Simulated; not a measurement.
# ZnHOF (Pnma): band gap by G0W0 on PBE, part 3 of 3

How far does one-shot GW move the PBE gap of ZnHOF (Pnma)?

PBE, then G0W0 on it, plane waves, PAW. Known limits of the many-body steps: finite bands, screening cutoff and k mesh; no spin-orbit coupling in G0W0; d shells not analysed.

So far. Step 3 (The PBE band structure): Over mesh and path the gap is 2.728 eV, direct, at k = Γ. The pressure in this cell is 5 GPa; the cell is kept.

In doubt: masses and optical values from hybrid runs of this build are listed as unsure (in some of the runs), which bears on the screening that GW takes from such a start.

### 4. G0W0 on the 2×4×4 mesh

G0W0 replaces the xc potential by a self-energy built once from the orbitals of the start. Levels are corrected in the window of bands that the input names, at points of the mesh.

This step: G0W0 on PBE, plane waves, PAW; PAW set soft_1.

input.yaml

```yaml
crystal:
  lattice:
    - [10.228, 0.0, 0.0]
    - [0.0, 3.1125, 0.0]
    - [0.0, 0.0, 4.7165]
  atoms:
    - { symbol: Zn, position: [0.1282184739, 0.75, 0.524912331] }
    - { symbol: Zn, position: [0.3717815261, 0.25, 0.024912331] }
    - { symbol: Zn, position: [0.6282184739, 0.75, 0.975087669] }
    - { symbol: Zn, position: [0.8717815261, 0.25, 0.475087669] }
    - { symbol: H, position: [0.9141167078, 0.75, 0.9037693427] }
    - { symbol: H, position: [0.5858832922, 0.25, 0.4037693427] }
    - { symbol: H, position: [0.4141167078, 0.75, 0.5962306573] }
    - { symbol: H, position: [0.0858832922, 0.25, 0.0962306573] }
    - { symbol: O, position: [0.4418459365, 0.75, 0.795157278] }
    - { symbol: O, position: [0.0581540635, 0.25, 0.295157278] }
    - { symbol: O, position: [0.9418459365, 0.75, 0.704842722] }
    - { symbol: O, position: [0.5581540635, 0.25, 0.204842722] }
    - { symbol: F, position: [0.1935687898, 0.25, 0.8019459431] }
    - { symbol: F, position: [0.3064312102, 0.75, 0.3019459431] }
    - { symbol: F, position: [0.6935687898, 0.25, 0.6980540569] }
    - { symbol: F, position: [0.8064312102, 0.75, 0.1980540569] }
kpoints:
  mp_grid: { grid: [2, 4, 4] }
hamiltonian:
  xc: pbe
  pseudopotentials: { kind: paw, paw: { folder: soft_1 } }
scf:
  occupations: { method: fixed }
gw:
  n_empty_bands: 690
  ecut_chi: 160.0
  qp_bands: [v4, c4]
  qp_kpoints: band_edges
  screening: { model: contour_deformation }
```

Command:

```sh
$ dft run input.yaml --threads 2 --pin off --max-ram 92160MiB --backend cuda --events-out ev --progress --plain --runs-dir out --devices 1 --max-vram 13GiB
```

Numbers of over 12 decimals in the logs are rounded to 6 here.

The program printed:

```text
GPUs: using 1 of 1 available (devices: 1).
[...]
GPU FFT provider: cuFFT
GPU libraries: cuBLAS 13.8.2, cuFFT 12.4.0, cuSOLVER 12.3.4
Crystal: 16 atoms, lattice volume = 150.148 Å³
Basis set: ecut = 420 eV, 2935 PW (Γ)
Bands: 68, of which v1, the nominal top of the filled ones, is band 52 counted from 1 (51 counted from 0)
Symmetry: 8 space group operations
[...]
k-points: 18 of 32
[...]
GPU buffer pool allocated for 55296 grid points (all kernels)
[...]
SCF iter   1: F=—  HF=-18867.538464 eV  |F-HF|=—  |Δ(HF+E_count)|=         —  Δρ=2.35e-1  dr2=6.95e1  ethr=3.10e-3  ⟨swp⟩=4.4  Hψ=4777  notcnv=0  defer=241
[...]
SCF iter  11: F=-18847.363648 eV  HF=-18847.363648 eV  |F-HF|=2.36e-8  |Δ(HF+E_count)|=   5.23e-7  Δρ=3.07e-6  dr2=1.44e-8  ethr=9.62e-11  ⟨swp⟩=11.4  Hψ=5933  notcnv=0
SCF 1 converged in 11 iterations: F = -18847.363648 eV  dr2 = 1.44e-8
[...]
the band table was solved once the SCF had ended and its energy, with any forces and stress, was formed, with the checks that follow a solve (4448 applications of the Hamiltonian). They found nothing against the state; the energy, forces and stress were not computed again (output.eigenvalues in the input reference)
[...]
G₀W₀ screening: q 1/18
[... further progress lines ...]
SCF converged after 11 iterations
Free energy (F): -18847.363648 eV
[...]
Internal energy: -18847.363648 eV  (E = F + TS)
E sigma→0 (E₀):  -18847.363648 eV
Fermi energy:    4.682211 eV
[...]
--- Band table (eV; the first three rows and the last of 18) ---
  k-point 0: bands = [... 48 lower, 4.1826, 4.3496, 4.6118, 4.6822, 7.4080, 9.7264, 10.1339, 12.1429, ... 12 higher]
  k-point 1: bands = [... 48 lower, 4.1701, 4.3149, 4.5435, 4.6021, 8.2396, 10.0481, 10.4848, 11.6073, ... 12 higher]
  k-point 2: bands = [... 48 lower, 4.2394, 4.2394, 4.4911, 4.4911, 9.8494, 9.8494, 10.9658, 10.9658, ... 12 higher]
  k-point 17: bands = [... 48 lower, 3.9721, 3.9721, 3.9721, 3.9721, 11.9615, 11.9615, 11.9615, 11.9615, ... 12 higher]
--- G₀W₀: contour deformation, 6 samples at zero and on the imaginary axis and 2 off it, 32 q-points, 690 empty bands' worth ---
  eigenvalues of the whole cell's RPA ε∞ on this k-mesh (on a slab, of 1 + 4πα/V) = 2.7081, 2.8878, 2.9440; static W/v taken at q = 0 is 0.348612
  bands read: the sum over 742 bands ends inside a degenerate multiplet in 3 slots, whose members it reads at an even weight; the widest, k=15: bands 741 to 744 (counted from 1) at 2/4 each
  gw.qp_kpoints: band_edges: 10 of 18 stored k-points solved, in 1 pass; an edge of the gap read off the rows below is read off those points alone
    valence top: of the k-points left out ik 7 came nearest to being solved in a further pass, in band 52 (counted from 1, as in the quasiparticle table): it holds the edge there only if its correction is more favourable than any solved in that band by at least 0.533 eV; those differ by 0.190 eV
    conduction bottom: of the k-points left out ik 3 came nearest to being solved in a further pass, in band 53 (counted from 1, as in the quasiparticle table): it holds the edge there only if its correction is more favourable than any solved in that band by at least 1.803 eV; those differ by 0.654 eV
    ik  band        ε_KS         Σx   Σc(E_QP)       V_xc       Z   E_QP_lin       E_QP  E_QP is
     0    49      4.1826   -36.2377     5.7448   -28.6952  0.7784     2.3392     2.3849  root
     0    50      4.3496   -35.4858     5.6244   -28.0960  0.7786     2.5402     2.5842  root
     0    51      4.6118   -33.3996     5.2296   -26.5349  0.7792     2.9408     2.9768  root
     0    52      4.6822   -33.4035     5.2142   -26.5771  0.7794     3.0355     3.0700  root
     0    53      7.4080    -9.5414    -3.5813   -14.0946  0.8479     8.3864     8.3800  root
     0    54      9.7264   -11.6910    -3.6067   -16.5569  0.8259    11.0004    10.9856  root
     0    55     10.1339   -11.6741    -3.6717   -16.6251  0.8283    11.4286    11.4132  root
     0    56     12.1429   -10.3577    -4.3019   -16.1192  0.8225    13.6281    13.6023  root
     1    49      4.1701   -35.0360     5.6005   -27.6371  0.7781     2.3241     2.3718  root
     1    50      4.3149   -35.2617     5.5954   -27.9013  0.7785     2.5057     2.5499  root
     1    51      4.5435   -33.2449     5.2281   -26.3676  0.7791     2.8571     2.8943  root
     1    52      4.6021   -33.3447     5.2292   -26.4812  0.7792     2.9318     2.9677  root
     1    53      8.2396   -10.5181    -3.5377   -15.1194  0.8412     9.3115     9.3032  root
     1    54     10.0481   -11.6045    -3.7079   -16.6072  0.8259    11.3588    11.3429  root
     1    55     10.4848   -11.6457    -3.8778   -16.8898  0.8265    11.8692    11.8511  root
     1    56     11.6073    -8.9739    -4.0521   -14.2133  0.8332    12.8094    12.7946  root
     2    49      4.2394   -35.0190     5.5704   -27.6705  0.7784     2.4157     2.4614  root
     2    50      4.2394   -35.0190     5.5704   -27.6705  0.7784     2.4157     2.4614  root
     2    51      4.4911   -33.1606     5.2357   -26.2637  0.7790     2.7917     2.8299  root
     2    52      4.4911   -33.1606     5.2357   -26.2637  0.7790     2.7917     2.8299  root
     2    53      9.8494   -10.9833    -3.8176   -16.0637  0.8327    11.1264    11.1121  root
     2    54      9.8494   -10.9833    -3.8176   -16.0637  0.8327    11.1264    11.1121  root
     2    55     10.9658   -11.5120    -4.0266   -16.9774  0.8234    12.4270    12.4044  root
     2    56     10.9658   -11.5120    -4.0266   -16.9774  0.8234    12.4270    12.4044  root
     6    49      3.5110   -32.7629     5.3958   -25.5627  0.7746     1.6537     1.7066  root
     6    50      3.5110   -32.7629     5.3958   -25.5627  0.7746     1.6537     1.7066  root
     6    51      4.1920   -35.1277     5.5940   -27.7894  0.7779     2.4050     2.4478  root
     6    52      4.1920   -35.1277     5.5940   -27.7894  0.7779     2.4050     2.4478  root
     6    53     11.9229   -12.0484    -4.2692   -17.9432  0.8165    13.5807    13.5485  root
     6    54     11.9229   -12.0484    -4.2692   -17.9432  0.8165    13.5807    13.5485  root
     6    55     12.1269   -10.5658    -4.3568   -16.4323  0.8243    13.6630    13.6365  root
     6    56     12.1269   -10.5658    -4.3568   -16.4323  0.8243    13.6630    13.6365  root
     9    49      4.2452   -35.2400     5.6168   -27.8389  0.7782     2.4148     2.4609  root
     9    50      4.2452   -35.2400     5.6168   -27.8389  0.7782     2.4148     2.4609  root
     9    51      4.6551   -33.4628     5.2292   -26.6106  0.7793     2.9970     3.0321  root
     9    52      4.6551   -33.4628     5.2292   -26.6106  0.7793     2.9970     3.0321  root
     9    53      8.2407   -10.7961    -3.4433   -15.2973  0.8389     9.3067     9.2986  root
     9    54      8.2407   -10.7961    -3.4433   -15.2973  0.8389     9.3067     9.2986  root
     9    55     11.5087   -11.5235    -4.0721   -17.0597  0.8190    12.9980    12.9727  root
     9    56     11.5087   -11.5235    -4.0721   -17.0597  0.8190    12.9980    12.9727  root
[...]
16    53     11.9568   -11.1723    -4.3432   -17.0935  0.8218    13.5640    13.5348  root
    16    54     11.9568   -11.1723    -4.3432   -17.0935  0.8218    13.5640    13.5348  root
    16    55     11.9568   -11.1723    -4.3432   -17.0935  0.8218    13.5640    13.5348  root
    16    56     11.9568   -11.1723    -4.3432   -17.0935  0.8218    13.5640    13.5348  root
    17    49      3.9721   -35.2712     5.6715   -27.7977  0.7772     2.1231     2.1701  root
    17    50      3.9721   -35.2712     5.6715   -27.7977  0.7772     2.1231     2.1701  root
    17    51      3.9721   -35.2712     5.6715   -27.7977  0.7772     2.1231     2.1701  root
    17    52      3.9721   -35.2712     5.6715   -27.7977  0.7772     2.1231     2.1701  root
    17    53     11.9615   -11.3272    -4.3681   -17.3098  0.8214    13.6066    13.5760  root
    17    54     11.9615   -11.3272    -4.3681   -17.3098  0.8214    13.6066    13.5760  root
    17    55     11.9615   -11.3272    -4.3681   -17.3098  0.8214    13.6066    13.5760  root
    17    56     11.9615   -11.3272    -4.3681   -17.3098  0.8214    13.6066    13.5760  root
```

Elapsed: 48 s, on 1 × NVIDIA H100 80GB HBM3 (shared by 6 runs) with 2 threads of AMD EPYC 7R13 (Zen 3), shared host; peak memory 3.2 GiB.

This step gave:

```yaml
bands_summed: 742
rpa_eps_infinity_on_this_mesh_eigenvalues: 2.708, 2.888, 2.944
plane_waves_in_the_screening_matrix: 699
q_points_in_the_mesh: 32
g0w0_gap_over_the_corrected_points: 5.310 eV
k_of_the_valence_top: 0, 0, 0
k_of_the_conduction_bottom: 0, 0, 0
starting_gap_on_the_mesh: 2.726 eV
z_at_the_valence_top: 0.7794
z_at_the_conduction_bottom: 0.8479
least_direct_g0w0_gap_over_the_corrected_points: 5.310 eV
```

Over 10 of 18 irreducible mesh points the G0W0 gap is 5.310 eV, direct, at k = Γ. The PBE gap of this run on the mesh is 2.726 eV. The two states that bound the G0W0 gap lie that far apart at the start, so the correction of the gap is 5.310 − 2.726 = +2.584 eV. The start of this run differs from the step before in mesh (2×8×6 and 2×4×4).

Labels follow the order of the start: v1 is the top filled band, c1 the lowest empty one; levels that stay degenerate share a row, the window can cut a multiplet, doubted levels are not marked in this list, bands outside the window were not corrected, and the list may be a part of the corrected levels. The levels before and after the correction (eV, zero at the valence-band top of each column):

|  | conduction bottom | valence top |
| --- | --- | --- |
| Kohn-Sham | 2.73 | 0.00 |
| G0W0 | 5.31 | 0.00 |

|  | level | occupation | energy (eV) |
| --- | --- | --- | --- |
| Kohn-Sham | Γ v4 | 2 | -0.500 |
| Kohn-Sham | Γ v3 | 2 | -0.333 |
| Kohn-Sham | Γ v2 | 2 | -0.070 |
| Kohn-Sham | Γ v1 | 2 | 0.000 |
| Kohn-Sham | Γ c1 | 0 | 2.726 |
| Kohn-Sham | Γ c2 | 0 | 5.044 |
| Kohn-Sham | Γ c3 | 0 | 5.452 |
| Kohn-Sham | Γ c4 | 0 | 7.461 |
| G0W0 | Γ v4 | 2 | -0.685 |
| G0W0 | Γ v3 | 2 | -0.486 |
| G0W0 | Γ v2 | 2 | -0.093 |
| G0W0 | Γ v1 | 2 | 0.000 |
| G0W0 | Γ c1 | 0 | 5.310 |
| G0W0 | Γ c2 | 0 | 7.916 |
| G0W0 | Γ c3 | 0 | 8.343 |
| G0W0 | Γ c4 | 0 | 10.532 |

The parts of the quasiparticle energy for the two states that bound the G0W0 gap, in eV on the run's own scale (QP = start + Σx + Σc − Vxc, with Σc at the quasiparticle energy):

| edge | k | band | start | Σx | Σc | Vxc | Z | QP |
| --- | --- | --- | --- | --- | --- | --- | --- | --- |
| valence top | Γ | 52 | 4.682 | −33.404 | 5.214 | −26.577 | 0.779 | 3.070 |
| conduction bottom | Γ | 53 | 7.408 | −9.541 | −3.581 | −14.095 | 0.848 | 8.380 |

### 5. Side by side

Each gap is the least one over the points named; times are wall times on shared hosts, not benchmarks. A G0W0 time includes the run's own self-consistent start. Rows marked * are further runs, not shown as steps, whose inputs differ from the G0W0 step on the same start in the columns given; solver thresholds can differ too.

| level | mesh | files, cutoff | bands summed, screening | points | gap (eV) | valence top | conduction bottom | least direct gap (eV) | time |
| --- | --- | --- | --- | --- | --- | --- | --- | --- | --- |
| PBE | 2×8×6 | soft_1 PAW, 420 eV | - | mesh and path | 2.728 | Γ | Γ | 2.728 | 20 s |
| G0W0@PBE* | 2×4×4 | soft_1 PAW, 420 eV | 165, 48 eV | 10 of 18 irreducible mesh points | 5.574 | Γ | Γ | 5.574 | 12 s |
| G0W0@PBE* | 2×4×4 | soft_1 PAW, 420 eV | 372, 96 eV | 10 of 18 irreducible mesh points | 5.238 | Γ | Γ | 5.238 | 19 s |
| G0W0@PBE | 2×4×4 | soft_1 PAW, 420 eV | 742, 160 eV | 10 of 18 irreducible mesh points | 5.310 | Γ | Γ | 5.310 | 48 s |
| G0W0@PBE* | 2×4×2 | soft_1 PAW, 420 eV | 372, 96 eV | 8 of 12 irreducible mesh points | 5.233 | Γ | Γ | 5.233 | 15 s |
| G0W0@PBE* | 2×4×4 | soft_1 PAW, 420 eV | 372, 96 eV, plasmon pole | 10 of 18 irreducible mesh points | 5.261 | Γ | Γ | 5.261 | 28 s |

### 6. What came out

| Item | Value |
| --- | --- |
| PBE gap over mesh and path | 2.728 eV, direct, at k = Γ |
| G0W0@PBE gap over 10 of 18 irreducible mesh points | 5.310 eV, direct, at k = Γ |
| GW settings | 2×4×4 mesh, 690 empty bands, screening to 160 eV, PAW set soft_1 files |
| known limits | finite bands, screening cutoff and k mesh; no spin-orbit coupling in G0W0; d shells not analysed |

What this shows: Over 10 of 18 irreducible mesh points the G0W0 gap is 5.310 eV, direct, at k = Γ. The PBE gap of this run on the mesh is 2.726 eV. The two states that bound the G0W0 gap lie that far apart at the start, so the correction of the gap is 5.310 − 2.726 = +2.584 eV. The valence state moves by 3.070 − 4.682 = −1.612 eV and the conduction state by 8.380 − 7.408 = +0.972 eV, on the run's own scale; how far single levels stand from their limit in bands is not shown. Both edges that PBE shows over mesh and path lie at k points where levels were corrected. Levels at other points were not corrected, so a lower G0W0 gap elsewhere in the zone is not ruled out. From 165 bands and 48 eV to 742 bands and 160 eV the gap moves by 5.310 − 5.574 = −0.264 eV (rung by rung 5.574, 5.238, 5.310 eV); bands and screening cutoff rise together, so their parts are not told apart. The gap turns back along the series (5.574, 5.238, 5.310 eV), so no line is drawn and the limit is not known. With the 2×4×2 mesh in place of the 2×4×4 mesh and all else as in the G0W0@PBE row with 372 bands, the gap differs by 5.233 − 5.238 = −0.005 eV, and that of the start by 2.727 − 2.726 = +0.001 eV. With the plasmon pole model in place of the contour deformation model and all else as in the G0W0@PBE row with 372 bands, the gap differs by 5.261 − 5.238 = +0.023 eV. G0W0 on other starts in this series, not shown as steps and not all at these settings: 6.196 eV on HSE06 (2×4×4, soft_1 PAW, 372 bands, 96 eV) and 5.178 eV on LDA (2×4×4, soft_1 PAW, 372 bands, 96 eV). The G0W0 runs are scalar-relativistic. One-shot GW is known to converge slowly in bands for compounds with shallow d shells. The cell holds Zn; the filling of the d shell and its place against the gap were not analysed here. G0W0@PBE runs of this series with other atomic data on the same mesh, not shown as steps, give 5.204 eV (hard PAW, 1050 eV, 388 bands, screening to 96 eV; the table's row with the same empty bands and screening cutoff has 5.238 eV); where bands and cutoffs differ too, the part of the files is not isolated.

[Paths, hosts, dates, memory and timing lines, banners, echoed tables and standing remarks are left out of the program output.]

[Logs are printed without paths, hosts, clocks, repeated set-up lines and the standing remarks that a program may print on its own settings, such as how far it seeks lower states.]

[Runs of the session that timed out or met a known fault of the program may be left out.]

[Cells called generated may have been cut or substituted from an entry of the Crystallography Open Database or the Materials Project.]

[Hosts, paths, dates, database ids (printed as entryN), source tags and the programs' standing remarks are cut or masked in the printed files.]

[Where an RPA ε∞ is given, it is that of the G0W0 mesh and is not shown converged in it. Names of k-points follow the symmetry that the program found, which can be lower than the space group named. Band edges on a path are those of the sampled points; other points can move an edge, and change direct to indirect where valleys lie close.]

[Hybrid gaps are those of their k-mesh and are not shown converged in it.]
